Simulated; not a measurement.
# Calculated records

```
! title: ZrAsPb (model structure): optical spectrum from first principles
! method: DFT, PBE, plane-wave PAW, default files, scalar-relativistic, independent-particle optical response without local fields (and 2 further levels or steps)
! program: unnamed code
! settings of one run: response mesh 8×8×4, line width 0.2 eV, carrier damping 0.2 eV, cutoff 420 eV, Fermi-Dirac occupations, smearing width 0.1 eV, geometry relaxed
! cost: 3 runs, 7.5 min in all on 2 threads of Arm Neoverse V2, shared host (the runs of this entry)
! notes: The structure was built from a prototype and need not be the compound’s stable phase. The program’s warnings: optics on partly filled bands. The Fermi-Dirac width of 0.1 eV acts as an electron temperature of 1200 K in the carriers’ term. In the base run ε includes the program’s bounded estimate of what the bands above those summed add. Along x the bare Drude plasma energy is 5.4 eV; Re ε first rises through zero at 1.50 eV, far lower, because interband transitions screen the carriers. Im ε is 24 there, so the loss peak at that energy is weak. Spin-orbit coupling is left out although heavy atoms are present.
! gap on the path: 0 eV
! main peak of the optical conductivity above 1 eV, first axis: 2.94 eV
! Drude plasma energy, first axis: 5.45 eV
! centre of weight of the strongest loss peak in the window, first axis: 15.0 eV
CELL_PARAMETERS angstrom
4.11500 0.00000 0.00000
0.00000 4.11500 0.00000
0.00000 0.00000 8.51424
ATOMIC_POSITIONS crystal
Pb 0.00000 0.00000 0.00000
Pb 0.50000 0.50000 0.00000
Zr 0.00000 0.50000 0.65997
Zr 0.50000 0.00000 0.34003
As 0.00000 0.50000 0.35050
As 0.50000 0.00000 0.64950
```

[Logs are printed without paths, hosts, clocks, repeated set-up lines and the standing remarks that a program may print on its own settings, such as how far it seeks lower states.]

[Hosts, paths, dates, database ids (printed as entryN), source tags and the programs' standing remarks are cut or masked in the printed files.]
